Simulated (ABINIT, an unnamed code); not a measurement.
**A GW chain in ABINIT: MgO (P6_3/mmc)**

Wanted: ground state, empty states, screening and self-energy for MgO (P6_3/mmc).

Calculated with ABINIT 10.8.3; LDA and many-body steps on it, plane waves.

### Step 1. The structure

Symmetry: P6_3/mmc, No. 194, hexagonal system. Conventional cell: a = 3.486 Å, b = 3.486 Å, c = 4.178 Å, α = 90.00°, β = 90.00°, γ = 120.00°. Nearest to Mg lie 5 O at 2.01 to 2.09 Å. O has 5 Mg at 2.01 to 2.09 Å nearest. Farther neighbours and most contacts between anions are not listed.

The cell and positions are those that the Materials Project relaxed with its own functionals (PBE, PBE+U or r2SCAN), kept fixed. This is not the form that MgO usually takes at ambient conditions.

### Step 2. Ground state

This step: ABINIT 10.8.3; DFT, LDA, plane waves, norm-conserving pseudopotentials.

The ground-state density comes first.

run.abi reads:

```
acell 3*1.0 Angstrom
rprim 
  3.486377862706 0.000000000024 0.000000000000
  -1.743188931373 3.019291796283 0.000000000000
  0.000000000000 0.000000000000 4.178041220000
ntypat 2
znucl 12 8
natom 4
typat 1 1 2 2
xred 
  0.666666666667 0.333333333333 0.750000000000
  0.333333333333 0.666666666667 0.250000000000
  0.666666666667 0.333333333333 0.250000000000
  0.333333333333 0.666666666667 0.750000000000
pp_dirpath "pseudos"
pseudos "Mg.upf, O.upf"
ecut 38
ngkpt 6 6 6
nshiftk 1
shiftk 0 0 0
kptopt 1
chksymbreak 0
nband 22
occopt 1
tolvrs 1e-10
nstep 60
prtwf 0
optforces 0
optstress 0
indata_prefix "in"
outdata_prefix "out"
tmpdata_prefix "tmp"
```

On the command line:

```console
$ OMP_NUM_THREADS=1 mpirun -n 4 abinit run.abi > log
```

Numbers of over 12 decimals in the logs are rounded to 6 here.

What it wrote:

```text
.Version 10.8.3 of ABINIT. v10.8.2 released Aug 2026.

 Symmetries : space group P6_3/m m c (#194); Bravais hP (primitive hexag.)
================================================================================
 Values of the parameters that define the memory need of the present run
     intxc =       0    ionmov =       0      iscf =       7    lmnmax =       5
     lnmax =       5     mgfft =      45  mpssoang =       3    mqgrid =    3001
     natom =       4  nloc_mem =       1    nspden =       1   nspinor =       1
    nsppol =       1      nsym =      24    n1xccc =    2501    ntypat =       2
    occopt =       1   xclevel =       1
-    mband =          22        mffmem =           1         mkmem =           7
       mpw =        3336          nfft =       72000          nkpt =          28
================================================================================
  Rough estimation (10% accuracy) of disk space for files :
================================================================================

--------------------------------------------------------------------------------
------------- Echo of variables that govern the present computation ------------
--------------------------------------------------------------------------------
 -outvars: echo values of preprocessed input variables --------
            acell      1.8897261259E+00  1.8897261259E+00  1.8897261259E+00 Bohr

      chksymbreak           0
             ecut      3.80000000E+01 Hartree
-          fftalg         312

              ixc       -1012
              kpt      0.00000000E+00  0.00000000E+00  0.00000000E+00
                       1.66666667E-01  0.00000000E+00  0.00000000E+00
                       3.33333333E-01  0.00000000E+00  0.00000000E+00
                       5.00000000E-01  0.00000000E+00  0.00000000E+00
                       1.66666667E-01  1.66666667E-01  0.00000000E+00
                       3.33333333E-01  1.66666667E-01  0.00000000E+00
                       3.33333333E-01  3.33333333E-01  0.00000000E+00
                       0.00000000E+00  0.00000000E+00  1.66666667E-01
                       1.66666667E-01  0.00000000E+00  1.66666667E-01
   [... 17 further rows ...]
                       3.33333333E-01  1.66666667E-01  5.00000000E-01
                       3.33333333E-01  3.33333333E-01  5.00000000E-01
         kptrlatt        6    0    0      0    6    0      0    0    6
          kptrlen      3.95297960E+01
P           mkmem           7
            natom           4
            nband          22
            ngfft          40      40      45
             nkpt          28
            nstep          60
             nsym          24
           ntypat           2
              occ      2.000000  2.000000  2.000000  2.000000  2.000000  2.000000
                       2.000000  2.000000  2.000000  2.000000  2.000000  2.000000
                       2.000000  2.000000  2.000000  2.000000  0.000000  0.000000
                       0.000000  0.000000  0.000000  0.000000
        optforces           0
        optstress           0
            prtwf           0
            rprim      3.4863778627E+00  2.4000000000E-11  0.0000000000E+00
[...]
spgroup         194

           tolvrs      1.00000000E-10

             xred      6.6666666667E-01  3.3333333333E-01  7.5000000000E-01
[...]
znucl       12.00000    8.00000

================================================================================

 chkinp: Checking input parameters for consistency.

================================================================================
== DATASET  1 ==================================================================
-   mpi_nproc: 4, omp_nthreads: 1 (-1 if OMP is not activated)

--- !DatasetInfo
iteration_state: {dtset: 1, }
dimensions: {natom: 4, nkpt: 28, mband: 22, nsppol: 1, nspinor: 1, nspden: 1, mpw: 3336, }
cutoff_energies: {ecut:  38.0, pawecutdg:  -1.0, }
electrons: {nelect:   3.20000000E+01, charge:   0.00000000E+00, occopt:   1.00000000E+00, tsmear:   1.00000000E-02, }

 Real(R)+Recip(G) space primitive vectors, cartesian coordinates (Bohr,Bohr^-1):
 R(1)=  6.5882993  0.0000000  0.0000000  G(1)=  0.1517842  0.0876327  0.0000000
 R(2)= -3.2941497  5.7056346  0.0000000  G(2)=  0.0000000  0.1752653  0.0000000
 R(3)=  0.0000000  0.0000000  7.8953536  G(3)=  0.0000000  0.0000000  0.1266568
 Unit cell volume ucvol=  2.9678973E+02 bohr^3
 Angles (23,13,12)=  9.00000000E+01  9.00000000E+01  1.20000000E+02 degrees

 getcut: wavevector=  0.0000  0.0000  0.0000  ngfft=  40  40  45
         ecut(hartree)=     38.000   => boxcut(ratio)=   2.00828

--- Pseudopotential description ------------------------------------------------
- Mg Generated using ONCVPSP code by D. R. Hamann
- 12.00000  10.00000  180309                  znucl, zion, pspdat
12 -1012 1 -1 1510                            pspcod,pspxc,lmax,lloc,mmax
     nproj     2     2     0
  pspatm : epsatm=    9.23542517
         --- l  ekb(1:nproj) -->
[...]
pspatm: atomic psp has been read  and splines computed

- O Generated using ONCVPSP code by D. R. Hamann
-  8.00000   6.00000  201201                  znucl, zion, pspdat
12 -1012 2 -1 926                             pspcod,pspxc,lmax,lloc,mmax
     nproj     2     2     1
  pspatm : epsatm=    6.27558587
         --- l  ekb(1:nproj) -->
[...]
2   -1.033686
 pspatm: atomic psp has been read  and splines computed

   9.92704707E+02                                ecore*ucvol(ha*bohr**3)
--------------------------------------------------------------------------------

_setup2: Arith. and geom. avg. npw (full set) are    3321.384    3321.368

================================================================================

--- !BeginCycle
iteration_state: {dtset: 1, }
solver: {iscf: 7, nstep: 60, nline: 4, wfoptalg: 0, }
tolerances: {tolvrs: 1.00E-10, }

     iter   Etot(hartree)      deltaE(h)  residm     vres2
 ETOT  1  -151.49857675018    -1.515E+02 1.060E-01 9.478E+02
 ETOT  2  -151.50180768647    -3.231E-03 5.146E-02 9.898E+02
 ETOT  3  -151.81747876743    -3.157E-01 7.998E-03 1.834E+01
 ETOT  4  -151.82233283943    -4.854E-03 1.937E-03 6.119E-01
 ETOT  5  -151.82248406095    -1.512E-04 2.316E-03 4.100E-02
 ETOT  6  -151.82249328534    -9.224E-06 6.542E-04 8.436E-04
 ETOT  7  -151.82249351366    -2.283E-07 3.566E-04 1.675E-05
 ETOT  8  -151.82249351790    -4.244E-09 2.126E-04 2.890E-08
 ETOT  9  -151.82249351793    -2.015E-11 7.849E-05 1.991E-10
 ETOT 10  -151.82249351792     3.752E-12 1.423E-04 1.047E-12

 At SCF step   10       vres2   =  1.05E-12 < tolvrs=  1.00E-10 =>converged.

--- !ResultsGS
iteration_state: {dtset: 1, }
comment   : Summary of ground state results
lattice_vectors:
- [  6.5882993,   0.0000000,   0.0000000, ]
- [ -3.2941497,   5.7056346,   0.0000000, ]
- [  0.0000000,   0.0000000,   7.8953536, ]
lattice_lengths: [   6.58830,    6.58830,    7.89535, ]
lattice_angles: [ 90.000,  90.000, 120.000, ] # degrees, (23, 13, 12)
lattice_volume:   2.9678973E+02
convergence: {deltae:  3.752E-12, res2:  1.047E-12, residm:  1.423E-04, diffor:  0.000E+00, }
etotal    :  -1.51822494E+02
entropy   :   0.00000000E+00
fermie    :   1.07305311E-01
cartesian_stress_tensor: null
pressure_GPa: null
xred      :
- [  6.6667E-01,   3.3333E-01,   7.5000E-01, Mg]
- [  3.3333E-01,   6.6667E-01,   2.5000E-01, Mg]
- [  6.6667E-01,   3.3333E-01,   2.5000E-01,  O]
- [  3.3333E-01,   6.6667E-01,   7.5000E-01,  O]
cartesian_forces: null
force_length_stats: {min: null, max: null, mean: null, }

 Integrated electronic density in atomic spheres:
 ------------------------------------------------
 Atom  Sphere_radius  Integrated_density
[...]
4        2.00000          6.27526816
================================================================================

 ----iterations are completed or convergence reached----

 Mean square residual over all n,k,spin=   40.189E-08; max=  14.226E-05
 reduced coordinates (array xred) for    4 atoms
       0.666666666667      0.333333333333      0.750000000000
       0.333333333333      0.666666666667      0.250000000000
       0.666666666667      0.333333333333      0.250000000000
       0.333333333333      0.666666666667      0.750000000000
 rms dE/dt=  0.0000E+00; max dE/dt=  0.0000E+00; dE/dt below (all hartree)
    1       0.000000000000      0.000000000000      0.000000000000
    2       0.000000000000      0.000000000000      0.000000000000
    3       0.000000000000      0.000000000000      0.000000000000
    4       0.000000000000      0.000000000000      0.000000000000

 cartesian coordinates (angstrom) at end:
    1      1.743189     1.006431     3.133531
    2     -1.333e-11     2.012861     1.044510
    3      1.743189     1.006431     1.044510
    4     -1.333e-11     2.012861     3.133531
 length scales=  1.889726125908  1.889726125908  1.889726125908 bohr
              =  1.000000000000  1.000000000000  1.000000000000 angstroms
 prteigrs : about to open file out_EIG
 Fermi (or HOMO) energy (hartree) =   0.10731   Average Vxc (hartree)=  -0.40101
 Eigenvalues (hartree) for nkpt=  28  k points:
 kpt#   1, nband= 22, wtk=  0.00463, kpt=  0.0000  0.0000  0.0000 (reduced coord)
  -2.51969   -2.51919   -1.32457   -1.32385   -1.32385   -1.32282   -1.32282   -1.32170
  -0.50254   -0.44847   -0.02726    0.04350    0.04350    0.07801    0.07801    0.10731
   0.23102    0.44784    0.55092    0.55979    0.55979    0.67389
 prteigrs : prtvol=0 or 1, do not print more k-points.

--- !EnergyTerms
iteration_state     : {dtset: 1, }
comment             : Components of total free energy in Hartree
kinetic             :  9.02558112140112E+01
hartree             :  4.82316956968538E+01
xc                  : -2.38486793522920E+01
Ewald energy        : -8.55100303193723E+01
psp_core            :  3.34480817719619E+00
local_psp           : -1.42448212667399E+02
non_local_psp       : -4.18478862669187E+01
total_energy        : -1.51822493517921E+02
total_energy_eV     : -4.13130051194410E+03
band_energy         : -2.74012727464358E+01

== END DATASET(S) ==============================================================
================================================================================

 -outvars: echo values of variables after computation  --------
           etotal     -1.5182249352E+02
            nband          22
             nkpt          28
          spgroup         194
 [... the other variables as echoed above ...]

 Calculation completed.
```

Wall time 20 s (4 MPI ranks of Arm Neoverse V1, shared host); peak memory 0.31 GiB.

This step gave:

```yaml
total_energy: -4131.3005 eV
gap: 3.366 eV
k_of_the_valence_top: 0, 0, 0
k_of_the_conduction_bottom: 0, 0, 0
least_direct_gap: 3.366 eV
```

The gap is direct, at Γ.

[end of part 1 of 3]

[Paths, hosts, dates, memory and timing lines, banners, echoed tables and standing remarks are left out of the program output.]

[Logs are printed without paths, hosts, clocks, repeated set-up lines and the standing remarks that a program may print on its own settings, such as how far it seeks lower states.]

[Runs of the session that timed out or met a known fault of the program may be left out.]

[Hosts, paths, dates, database ids (printed as entryN), source tags and the programs' standing remarks are cut or masked in the printed files.]

[G0W0 gaps are taken among the corrected bands and points alone; a level outside them can change the order at an edge.]

[Where the unnamed code stands beside ABINIT at settings called matched, ABINIT's density can come from a denser mesh and the files from another edition; pairs whose starting gaps differed by over 0.03 eV were left out, so agreement reads better than it is.]
